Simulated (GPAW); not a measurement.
Computed results, one entry a study.

```xyz
2
Lattice="0.000 2.535 2.535 2.535 0.000 2.535 2.535 2.535 0.000" Properties=species:S:1:pos:R:3 pbc="T T T" subject="Dielectric function and optical constants of BeSe" method="DFT, LDA, plane-wave PAW (GPAW data sets), scalar-relativistic, RPA, optical limit (and 2 further levels or steps)" program="GPAW 26.7.0" settings_of_one_run="response mesh 16×16×16, line width 0.1 eV, local field cutoff 50 eV, cutoff 400 eV, RPA kernel" cost="3 runs, 60 s in all on 1 thread of Arm Neoverse V1, shared host (the runs of this entry)" notes="The database entry behind the starting cell differs from later determinations by our own check (about 1.3 % short). Excitons and phonon-assisted transitions are missing; LDA gaps are as a rule too small, which pulls the onset down and ε∞ up. Distinct maxima of Im ε, read by a parabola through the highest points, lie at 6.26 eV (18), 6.60 eV (16), 7.55 eV (9.9) and 8.40 eV (6.9)." electronic_dielectric_constant_eps_infinity_mean_over_x_y_and_z_by_symmetry_where_fewer_were_run_rpa="5.79" main_peak_of_im_epsilon_first_axis="6.26 eV"
Se    3.803    3.803    3.803
Be    0.000    0.000    0.000
```

[Machine, clock and banner lines and Python warnings are left out of the logs.]

[Logs are printed without paths, hosts, clocks, repeated set-up lines and the standing remarks that a program may print on its own settings, such as how far it seeks lower states.]

[Hosts, paths, dates, database ids (printed as entryN), source tags and the programs' standing remarks are cut or masked in the printed files.]
